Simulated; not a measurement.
# Cs2LiYCl6: spectral function in the small cell's zone, part 2 of 2

How much of the parent's band structure survives the superstructure in Cs2LiYCl6? Spin–orbit coupling is left out of the bands unless a step names it.

DFT, LDA, plane-wave PAW, default files, scalar-relativistic (the session's first sound run).

So far: The structure; Unfolding onto the small cell.

**2. Unfolding onto the small cell (continued)**

The intensity has structure finer than the step of the table below, so its rows give means over 0.5 eV, whole bins alone (the curve runs from -22.0 to 1.46 eV). Peaks (eV: height): Y L-beta2 -12.64: 28.1, -1.54: 99.9; Cl K-beta -0.64: 99.9; Cl L2,3 -12.54: 99.1.

Shapes are the site's partial DOS without matrix elements, which overweights lines from ligand s bands. The intensity by emission energy less the core level's binding energy, zero at the valence-band maximum; means over each step; values in % of the unpolarised maximum:

| emission energy less the core level's binding energy (eV) | Y L-beta2 | Cl K-beta | Cl L2,3 |
| --- | --- | --- | --- |
| -21.5 | 0.464 | 0.147 | 0.0167 |
| -21.0 | 0.532 | 0.354 | 0.112 |
| -20.5 | 0.634 | 0.606 | 0.582 |
| -20.0 | 0.807 | 0.284 | 0.0502 |
| -19.5 | 1.12 | 0.161 | 0.0218 |
| -19.0 | 1.53 | 0.175 | 0.0280 |
| -18.5 | 1.54 | 0.155 | 0.0275 |
| -18.0 | 1.30 | 0.119 | 0.0279 |
| -17.5 | 1.21 | 0.113 | 0.0334 |
| -17.0 | 1.29 | 0.116 | 0.0411 |
| -16.5 | 1.47 | 0.120 | 0.0523 |
| -16.0 | 1.79 | 0.127 | 0.0689 |
| -15.5 | 2.29 | 0.135 | 0.0951 |
| -15.0 | 3.10 | 0.145 | 0.140 |
| -14.5 | 4.54 | 0.156 | 0.228 |
| -14.0 | 7.34 | 0.171 | 0.443 |
| -13.5 | 13.2 | 0.192 | 1.44 |
| -13.0 | 23.0 | 0.239 | 26.7 |
| -12.5 | 26.7 | 0.279 | 74.4 |
| -12.0 | 18.0 | 0.259 | 6.80 |
| -11.5 | 10.00 | 0.264 | 0.765 |
| -11.0 | 6.09 | 0.286 | 0.328 |
| -10.5 | 4.24 | 0.317 | 0.185 |
| -10.0 | 3.33 | 0.354 | 0.119 |
| -9.5 | 2.88 | 0.400 | 0.0830 |
| -9.0 | 2.69 | 0.457 | 0.0615 |
| -8.5 | 2.70 | 0.528 | 0.0475 |
| -8.0 | 2.89 | 0.620 | 0.0379 |
| -7.5 | 3.30 | 0.746 | 0.0313 |
| -7.0 | 4.06 | 0.941 | 0.0270 |
| -6.5 | 5.48 | 1.34 | 0.0263 |
| -6.0 | 7.68 | 2.53 | 0.123 |
| -5.5 | 8.93 | 3.24 | 0.302 |
| -5.0 | 8.90 | 2.50 | 0.0279 |
| -4.5 | 10.0 | 2.86 | 0.0157 |
| -4.0 | 13.3 | 4.06 | 0.0137 |
| -3.5 | 20.2 | 6.91 | 0.0144 |
| -3.0 | 34.1 | 15.5 | 0.0520 |
| -2.5 | 58.2 | 33.9 | 0.204 |
| -2.0 | 86.7 | 59.1 | 0.264 |
| -1.5 | 97.7 | 83.6 | 0.354 |
| -1.0 | 77.3 | 94.7 | 0.257 |
| -0.5 | 48.2 | 95.7 | 0.144 |
| 0.0 | 28.2 | 54.4 | 0.0323 |
| 0.5 | 16.9 | 18.4 | 0.00809 |
| 1.0 | 11.0 | 8.24 | 0.00605 |

Sums over each group's atoms; left-over states aren't shared out by site. Site centres, by row:

| group | element | shell | occupied states | centre of occupied part (eV) | centre up to the window's top (eV) |
| --- | --- | --- | --- | --- | --- |
| Cs1 | Cs | 5s | 3.94 | -18.81 | -18.81 |
| Cs1 | Cs | 6s | 0.5381 | -7.164 | 4.097 |
| Cs1 | Cs | 5p | 11.55 | -5.655 | -5.655 |
| Y3 | Y | 5s | 0.4488 | -7.687 | 1.121 |
| Y3 | Y | 4p | 5.823 | -20.56 | -20.56 |
| Y3 | Y | 4d | 1.762 | -3.782 | 3.853 |
| Cl4 | Cl | 3s | 11.21 | -12.5 | -11.5 |
| Cl4 | Cl | 3p | 33.51 | -1.207 | -0.8859 |
| Li10 | Li | 2s | 0.3638 | -7.524 | 0.6847 |

Window up to 7.9 eV. Shell moments, by row:

| element | shell | occupied states an atom | centre of occupied part (eV) | rms width of occupied part (eV) | centre up to the window's top (eV) | rms width up to the window's top (eV) |
| --- | --- | --- | --- | --- | --- | --- |
| Cs | 5s | 1.97 | -18.81 | 0.01537 | -18.81 | 0.01537 |
| Cs | 6s | 0.2691 | -7.164 | 6.033 | 4.097 | 6.316 |
| Cs | 5p | 5.776 | -5.655 | 0.2824 | -5.655 | 0.2824 |
| Cs | 6p* | 0.2646 | -1.23 | 0.6184 | 6.317 | 2.666 |
| Y | 5s | 0.4488 | -7.687 | 5.412 | 1.121 | 8.092 |
| Y | 4p | 5.823 | -20.56 | 0 | -20.56 | 0 |
| Y | 5p* | 0.2405 | -5.327 | 5.417 | 5.992 | 4.122 |
| Y | 4d | 1.762 | -3.782 | 4.414 | 3.853 | 4.338 |
| Cl | 3s | 1.869 | -12.5 | 1.401 | -11.5 | 4.503 |
| Cl | 3p | 5.585 | -1.207 | 1.349 | -0.8859 | 2.015 |
| Li | 2s | 0.3638 | -7.524 | 5.563 | 0.6847 | 8.023 |
| Li | 2p* | 0.07076 | -1.239 | 0.9049 | 6.949 | 1.6 |

Shapes are the site's partial DOS without matrix elements, which overweights lines from ligand s bands. Emission peaks, by row:

| line | energy (eV) | height (%) |
| --- | --- | --- |
| Y L-beta2 | -12.61 | 28.1 |
| Y L-beta2 | -1.563 | 100 |
| Cl K-beta | -0.6133 | 100 |
| Cl L2,3 | -12.56 | 100 |

Broadened DOS, unweighted empty DOS against E, zero at the valence-band maximum; read off at these points:

E (eV), broadened DOS, unweighted empty DOS (states/eV/cell) and a bar:
```
    -0.94        0.0 
    -0.74        0.0 
    -0.54        0.0 
    -0.24        0.0 
    -0.04        0.0 
     0.16        0.0 
     0.36        0.0 
     0.66        0.0 
     0.86        0.0 
     1.06        0.0 
     1.26        0.0 
     1.46        0.0 
     1.76        0.0 
     1.96        0.0 
     2.16        0.0 
     2.36        0.0 
     2.56        0.0 
     2.86        0.0 
     3.06        0.0 
     3.26        0.0 
     3.46        0.0 
     3.76        0.0 
     3.96        0.0 
     4.16        0.0 
     4.36        0.2 
     4.56        1.3 ####
     4.86        7.1 ####################
     5.06        9.5 ##########################
     5.26        6.9 ###################
     5.46        2.8 ########
     5.66        0.8 ##
     5.96        0.9 ###
     6.16        2.1 ######
     6.36        3.9 ###########
     6.56        5.7 ################
     6.86        8.7 ########################
     7.06       10.1 ############################
     7.26       10.8 ##############################
```

Recipe: projected DOS times atomic cross section and asymmetry factor (unpolarised light, 54.7° from the beam), occupied states only, Fermi edge at 20 K, a Lorentzian width of 0.2 eV growing by 0 eV per eV of binding energy, and a resolution of 0.2 eV. Curves are cut 10 eV under the photon energy, above any shell that the free atom's threshold puts out of reach, or at the lower edge of the window: 11.2 eV at 21.2 eV, 22.1 eV at 40.8 eV, 22.1 eV at 60 eV, 22.1 eV at 1486.7 eV and 22.1 eV at 8047.8 eV. A star in tables and legends marks shells that hold the states left over by the projection (0.4 % of the filled ones), a stand-in for orbitals that the files don't project on. Matrix elements of the solid and inelastic losses aren't modelled, nor non-dipole terms, which matter above 3 keV.

Share of each shell in the spectrum's area (%), by photon energy:

| shell | 21.2 eV | 40.8 eV | 60 eV | 1486.7 eV | 8047.8 eV |
| --- | --- | --- | --- | --- | --- |
| Cs 5s | 0.0 | 1.1 | 2.5 | 8.6 | 20.6 |
| Cs 5p | 32.6 | 23.9 | 10.9 | 22.8 | 33.4 |
| Y 4p | 0.0 | 30.9 | 9.1 | 20.8 | 17.2 |
| Y 4d | 4.2 | 5.1 | 0.7 | 1.2 | 0.2 |
| Cl 3s | 0.0 | 13.1 | 21.1 | 24.2 | 23.4 |
| Cl 3p | 63.1 | 25.4 | 55.4 | 22.1 | 4.7 |

Cross sections used, in Mb an electron:

| shell | 21.2 eV | 40.8 eV | 60 eV | 1486.7 eV | 8047.8 eV |
| --- | --- | --- | --- | --- | --- |
| Cs 5s | - | 0.043 | 0.069 | 0.0013 | 5.1e-5 |
| Cs 5p | 4.1 | 0.33 | 0.10 | 0.0011 | 2.8e-5 |
| Y 4p | - | 0.84 | 0.17 | 0.0021 | 2.9e-5 |
| Y 4d | 4.2 | 0.46 | 0.040 | 4.0e-4 | 1.0e-6 |
| Cl 3s | - | 0.19 | 0.20 | 0.0012 | 2.0e-5 |
| Cl 3p | 2.7 | 0.12 | 0.18 | 3.8e-4 | 1.4e-6 |

States with weight above 0.08 nearest the zero at Γ of the zone, within the window kept, -3.0 to 8.3 eV (levels that the program groups as degenerate share a row):

| E (eV) | weight, total |
| --- | --- |
| -1.77 | 2.91 |
| -0.62 | 3.00 |
| -0.22 | 2.98 |
| 4.75 | 2.09 |
| 5.33 | 0.99 |
| 6.11 | 2.00 |
| 6.61 | 0.08 |
| 7.48 | 0.93 |
| 7.63 | 1.22 |

States with weight above 0.08 nearest the zero at X of the zone, within the window kept, -3.0 to 8.3 eV (levels that the program groups as degenerate share a row):

| E (eV) | weight, total |
| --- | --- |
| -2.64 | 0.16 |
| -1.92 | 0.83 |
| -1.73 | 1.94 |
| -1.39 | 0.25 |
| -1.21 | 0.55 |
| -1.18 | 0.78 |
| -0.83 | 1.00 |
| -0.77 | 1.45 |
| -0.45 | 1.95 |
| 4.88 | 0.65 |

States with weight above 0.08 nearest the zero at M of the zone, within the window kept, -3.0 to 8.3 eV (levels that the program groups as degenerate share a row):

| E (eV) | weight, total |
| --- | --- |
| -2.64 | 0.84 |
| -2.01 | 0.99 |
| -1.92 | 0.17 |
| -1.51 | 0.96 |
| -1.39 | 0.75 |
| -1.21 | 1.45 |
| -1.18 | 0.22 |
| -0.77 | 0.55 |
| -0.74 | 1.95 |
| -0.02 | 1.00 |

States with weight above 0.08 nearest the zero at R of the zone, within the window kept, -3.0 to 8.3 eV (levels that the program groups as degenerate share a row):

| E (eV) | weight, total |
| --- | --- |
| -3.00 | 0.98 |
| -1.77 | 0.09 |
| -1.50 | 1.92 |
| -1.49 | 2.96 |
| 0.00 | 3.00 |
| 4.75 | 0.91 |
| 6.61 | 2.92 |
| 7.38 | 1.00 |
| 7.63 | 0.78 |

At this level the gap is 4.75 eV on the path.

**3. With PBEsol**

This step: DFT, PBEsol, plane-wave PAW, default files, scalar-relativistic.

The run is repeated with PBEsol on the same cell, to see how much the levels hang on the functional.

File input.yaml:

```yaml
crystal:
  lattice:
    - [0.0, 5.24285, 5.24285]
    - [5.24285, 0.0, 5.24285]
    - [5.24285, 5.24285, 0.0]
  atoms:
    - { symbol: Cs, position: [0.75, 0.75, 0.75] }
    - { symbol: Cs, position: [0.25, 0.25, 0.25] }
    - { symbol: "Y", position: [0.0, 0.0, 0.0] }
    - { symbol: Cl, position: [0.74954, 0.74954, 0.25046] }
    - { symbol: Cl, position: [0.25046, 0.25046, 0.74954] }
    - { symbol: Cl, position: [0.74954, 0.25046, 0.74954] }
    - { symbol: Cl, position: [0.25046, 0.74954, 0.74954] }
    - { symbol: Cl, position: [0.25046, 0.74954, 0.25046] }
    - { symbol: Cl, position: [0.74954, 0.25046, 0.25046] }
    - { symbol: Li, position: [0.5, 0.5, 0.5] }
kpoints:
  mp_grid: { grid: [4, 4, 4] }
scf:
  occupations: { method: fermi_dirac, width: 0.02 }
  n_extra_bands: 15
hamiltonian:
  xc: pbesol
  pseudopotentials: { kind: paw }
output:
  forces: true
  stress: true
  eigenstates:
    kpoints:
      - [0.0, 0.0, 0.0]
      - [0.0625, 0.0, 0.0625]
      - [0.125, 0.0, 0.125]
      - [0.1875, 0.0, 0.1875]
      - [0.25, 0.0, 0.25]
      - [0.3125, 0.0, 0.3125]
      # [... 45 more points ...]
      - [-0.375, -0.375, 0.0]
      - [-0.4375, -0.4375, 0.0]
    e_range: [-7.0, 6.0]
    unfold: { supercell_matrix: [[0, 1, 1], [1, 0, 1], [1, 1, 0]] }
```

Started as:

```bash
> dft run input.yaml --threads 4 --pin off --max-ram 8192MiB --backend cpu --events-out ev --progress --plain --runs-dir out
```

Numbers of over 12 decimals in the logs are rounded to 6 here.

The program printed:

```text
[...]
Crystal: 10 atoms, lattice volume = 288.225 Å³
Basis set: ecut = 420 eV, 5673 PW (Γ), exchange–correlation on 100×100×100 points (8 copies of the dense FFT grid, shifted against one another)
Bands: 52, of which v1, the nominal top of the filled ones, is band 37 counted from 1 (36 counted from 0)
Symmetry: 48 space group operations
[...]
k-points: 8 of 64
[...]
SCF iter   1: F=—  HF=-21556.046488 eV  |F-HF|=—  |Δ(HF+E_count)|=         —  Δρ=3.58e-3  dr2=6.11e-2  ethr=1.77e-3  ⟨swp⟩=8.1  Hψ=2142  notcnv=0  defer=16
[...]
SCF iter   6: F=-21556.029324 eV  HF=-21556.029324 eV  |F-HF|=1.24e-7  |Δ(HF+E_count)|=   2.50e-6  Δρ=4.15e-6  dr2=8.40e-8  ethr=1.35e-10  ⟨swp⟩=15.4  Hψ=2434  notcnv=0
SCF 1 converged in 6 iterations: F = -21556.029324 eV  dr2 = 8.40e-8
[...]
NSCF: frozen V_eff on 53 k-points
SCF converged after 6 iterations
Free energy (F): -21556.029324 eV
[...]
Internal energy: -21556.029324 eV  (E = F + TS)
E sigma→0 (E₀):  -21556.029324 eV
Fermi energy:    4.827273 eV
[...]
--- Forces (eV/Å), atoms counted from 1 ---
  atom   1  Cs     0.00000000    -0.00000000     0.00000000
  atom   2  Cs     0.00000000     0.00000000    -0.00000000
  atom   3  Y     -0.00000000     0.00000000     0.00000000
  atom   4  Cl     0.00000000    -0.00000000     0.04233949
  atom   5  Cl     0.00000000     0.00000000    -0.04233949
  atom   6  Cl    -0.00000000     0.04233949     0.00000000
  atom   7  Cl     0.04233949     0.00000000     0.00000000
  atom   8  Cl     0.00000000    -0.04233949    -0.00000000
  atom   9  Cl    -0.04233949    -0.00000000     0.00000000
  atom  10  Li     0.00000000    -0.00000000     0.00000000
  max |Σ_I F_I| component: 2.14e-17 eV/Å
--- Stress (GPa, compression-positive) ---
       -0.833458       0.000000      -0.000000
        0.000000      -0.833458      -0.000000
        0.000000      -0.000000      -0.833458
  P = ⅓ Tr σ = -0.8335 GPa (-8.335 kbar)
--- Band table (eV; the first three rows and the last of 8) ---
  k-point 0: bands = [... 33 lower, 2.1752, 2.3906, 2.3906, 2.3906, 7.2457, 7.2457, 7.2457, 7.9478, ... 11 higher]
  k-point 1: bands = [... 33 lower, 2.1382, 2.2285, 2.2285, 2.2928, 7.3569, 7.4018, 7.4018, 8.5349, ... 11 higher]
  k-point 2: bands = [... 33 lower, 2.0358, 2.0983, 2.1147, 2.1147, 7.4471, 7.5341, 7.5341, 9.3720, ... 11 higher]
  k-point 7: bands = [... 33 lower, 1.7232, 1.8530, 2.1345, 2.1345, 7.5858, 7.5858, 7.8313, 8.9483, ... 11 higher]
```

Run time: 14 s. Hardware: 4 threads of Intel Xeon Platinum 8259CL at 2.50GHz (Skylake/Cascade Lake), shared host; peak memory 0.97 GiB.

Numbers from this step:

```yaml
free_energy: -21556.0293 eV
fermi_energy: 4.827 eV
pressure: -0.8335 GPa
gap_on_the_k_mesh: 4.855 eV
```

A(k,E), total over k along the path and E. Zero: valence-band maximum.

Values in eV⁻¹, 12 rows by 16 columns, each cell a mean:
```
1.87 2.30 2.97 2.19 1.33 2.04 1.75 1.87 1.74 2.09 1.80 2.24 2.47 2.36 2.37 1.68
1.88 2.00 0.87 0.76 0.45 1.02 2.33 1.84 2.24 1.56 2.33 1.60 0.90 1.60 1.53 0.49
1.44 1.16 1.14 1.09 0.99 1.07 1.21 1.45 0.97 0.61 0.33 0.53 1.02 0.74 0.50 0.92
1.47 0.74 0.49 0.33 0.31 0.39 1.11 1.52 0.83 0.60 0.70 0.60 0.41 0.60 0.59 0.34
0.11 0.08 0.07 0.06 0.05 0.06 0.10 0.11 0.08 0.06 0.07 0.06 0.06 0.07 0.06 0.05
0.08 0.06 0.06 0.05 0.05 0.05 0.07 0.08 0.06 0.06 0.06 0.06 0.06 0.06 0.06 0.05
0.12 0.10 0.09 0.09 0.09 0.09 0.11 0.13 0.11 0.11 0.12 0.11 0.09 0.11 0.11 0.10
1.02 0.54 0.41 0.56 0.83 0.63 0.78 1.07 0.72 1.11 1.99 1.37 0.51 1.20 1.51 0.90
4.34 4.61 4.22 3.88 3.38 3.99 4.51 4.29 4.38 2.79 1.33 2.29 3.81 2.78 2.02 3.13
2.59 2.68 3.17 2.97 3.06 2.78 2.56 2.60 2.59 3.30 3.79 3.47 3.13 3.49 3.58 3.17
0.29 0.41 0.44 0.80 0.91 0.81 0.39 0.28 0.53 0.95 0.95 1.00 0.77 0.67 1.00 0.96
0.07 0.07 0.08 0.09 0.10 0.09 0.07 0.07 0.08 0.11 0.15 0.12 0.09 0.12 0.13 0.10
```
Columns: k along the path (Å⁻¹) from 0 to 4.53 (not evenly spaced); rows upwards: E (eV) from -4.26 to 8.14.

Peaks of A(k,E) at the labelled points: for each region the eleven nearest the zero at most, each over 6 % of that point's highest, and the highest may be left out; weight and spread sum the levels within three half widths or 0.3 eV, so near peaks share levels. Peaks of the spectral function:

| point | weight on | E (eV) | A (1/eV) | weight near the peak | rms spread of levels (eV) |
| --- | --- | --- | --- | --- | --- |
| Γ | total | -1.74 | 6.408 | 3.033 | 0.051 |
| Γ | total | -0.6 | 7.282 | 5.979 | 0.198 |
| Γ | total | -0.22 | 7.204 | 5.979 | 0.198 |
| Γ | total | 4.86 | 4.596 | 2.088 | 0 |
| Γ | total | 5.56 | 2.496 | 0.989 | 0 |
| Γ | total | 6.3 | 4.453 | 1.999 | 0 |
| Γ | total | 7.66 | 4.632 | 2.155 | 0.01 |
| X | total | -2.6 | 0.635 | 0.165 | 0 |
| X | total | -1.7 | 5.299 | 3.039 | 0.137 |
| X | total | -1.16 | 4.297 | 4.113 | 0.216 |
| X | total | -0.76 | 6.304 | 5.805 | 0.271 |
| X | total | -0.46 | 5.285 | 4.434 | 0.168 |
| X | total | 5 | 1.648 | 1.654 | 0.224 |
| X | total | 5.44 | 2.352 | 1.002 | 0 |
| X | total | 6.28 | 1.431 | 0.574 | 0 |
| X | total | 7.26 | 2.846 | 2.604 | 0.182 |
| X | total | 7.6 | 3.809 | 3.76 | 0.284 |
| X | total | 8.02 | 3.233 | 3.554 | 0.266 |
| M | total | -2.6 | 2.032 | 0.835 | 0 |
| M | total | -1.94 | 3.038 | 2.181 | 0.225 |
| M | total | -1.2 | 5.217 | 3.371 | 0.138 |
| M | total | -0.74 | 5.985 | 4.195 | 0.225 |
| M | total | -0.02 | 2.482 | 1.05 | 0.091 |
| M | total | 5 | 0.984 | 1.346 | 0.201 |
| M | total | 5.44 | 2.245 | 0.998 | 0 |
| M | total | 6.28 | 1.027 | 0.426 | 0 |
| M | total | 7.8 | 2.496 | 1.236 | 0.061 |
| R | total | -2.96 | 2.208 | 0.981 | 0 |
| R | total | -1.48 | 10.46 | 4.967 | 0.036 |
| R | total | 0 | 6.494 | 3.019 | 0.017 |
| R | total | 4.86 | 1.999 | 0.912 | 0 |
| R | total | 6.76 | 6.319 | 2.921 | 0 |
| R | total | 7.62 | 3.806 | 1.845 | 0.043 |

Edge weights, by row:

| state (among the solved points) | E (eV) | k1 | k2 | k3 | weight |
| --- | --- | --- | --- | --- | --- |
| valence top | 0 | 0.5 | 0.5 | 0.5 | 1 |
| conduction bottom | 4.855 | 0 | 0 | 0 | 0.696 |
| conduction bottom | 4.855 | 0.5 | 0.5 | 0.5 | 0.304 |

Levels are drawn here with a half width of 0.15 eV, so heights of A(k,E) don't compare between steps with other widths.

Side by side:

| quantity | this run | base run | difference |
| --- | --- | --- | --- |
| gap on the k-mesh (eV) | 4.8551 | 4.7530 | 0.102 |

One result that differs is the gap on the k-mesh, 4.86 eV against 4.75 eV.

At this level the gap is 4.86 eV on the k-mesh of the self-consistent run, which can miss the band edges.

**4. Outcome**

* least gap of the main run, on its meshes and path: 4.75 eV
* valence top among the solved points: 0.00 eV, weight 1.00 at (0.50, 0.50, 0.50) of the small cell's zone
* conduction bottom among the solved points: 4.75 eV, weight 0.70 at (0.00, 0.00, 0.00) of the small cell's zone
* weight of the stored levels near the edges (6 eV each way at most) held by levels of under half a state: 12 %, in 9.2 levels a point
* strongest listed peak within 13 eV of the zero, at 1486.7 eV: 5.7 eV binding, mostly Cs 5p
* strongest listed peak within 13 eV of the zero, at 21.2 eV: 5.7 eV binding, mostly Cs 5p
* Y 4d centre of the filled part: -3.78 eV (1.8 states an atom)

In Cs2LiYCl6, 69 % of the unfolded weight of the stored levels near the edges (6 eV each way at most) lies in levels of weight 0.8 or more, which follow one band of the small cell, and 12 % in levels under 0.5; close or degenerate levels can share a band's weight without a visible splitting, and the cell has a gap of 4.75 eV. At 21.2 eV the valence spectrum has its highest listed peaks within 10.8 eV at 0.4 eV (Cl 3p), 1.4 eV (Cl 3p) and 5.7 eV (Cs 5p). At 1486.7 eV the valence spectrum has its highest listed peaks within 13 eV at 0.4 eV (Cl 3p), 5.7 eV (Cs 5p) and 12.6 eV (Cl 3s), and the deeper Y 4p line at 20.6 eV is higher still (without the spin–orbit splitting that a measurement shows). The shell named is the one with most of the intensity, cross sections included, not always the one with most states there. The Cl 3p share drops to 25 % at 40.8 eV: its radial node makes the dipole matrix element pass through a Cooper minimum near there. In the main run, from 1486.7 eV towards hard X-rays the Cs 5s share grows by 12 points, as its cross section falls more slowly with photon energy than those of the shells it gains on. With PBEsol, the gap moves from 4.75 to 4.86 eV. Spin–orbit coupling is left out, which matters for the heavy atoms here. Semilocal Kohn–Sham gaps are too small. The small cell is a construct: the lattice that results if the sites told apart by the superstructure are taken as alike. No such crystal need exist. Point labels of the unfolded spectra are those of the small cell's ideal zone; band tables of other cells use their own zones, and a strained cell shifts the points a little. In an ordered cell, fractional weights come from the new period, which folds the small cell's bands onto each other and mixes them.

[Logs are printed without paths, hosts, clocks, repeated set-up lines and the standing remarks that a program may print on its own settings, such as how far it seeks lower states.]

[Hosts, paths, dates, database ids (printed as entryN), source tags and the programs' standing remarks are cut or masked in the printed files.]

[Maps of the electrostatic potential energy from the program leave out the sawtooth potential of an applied field or a dipole correction, so their vacuum need not be flat; work functions include it.]
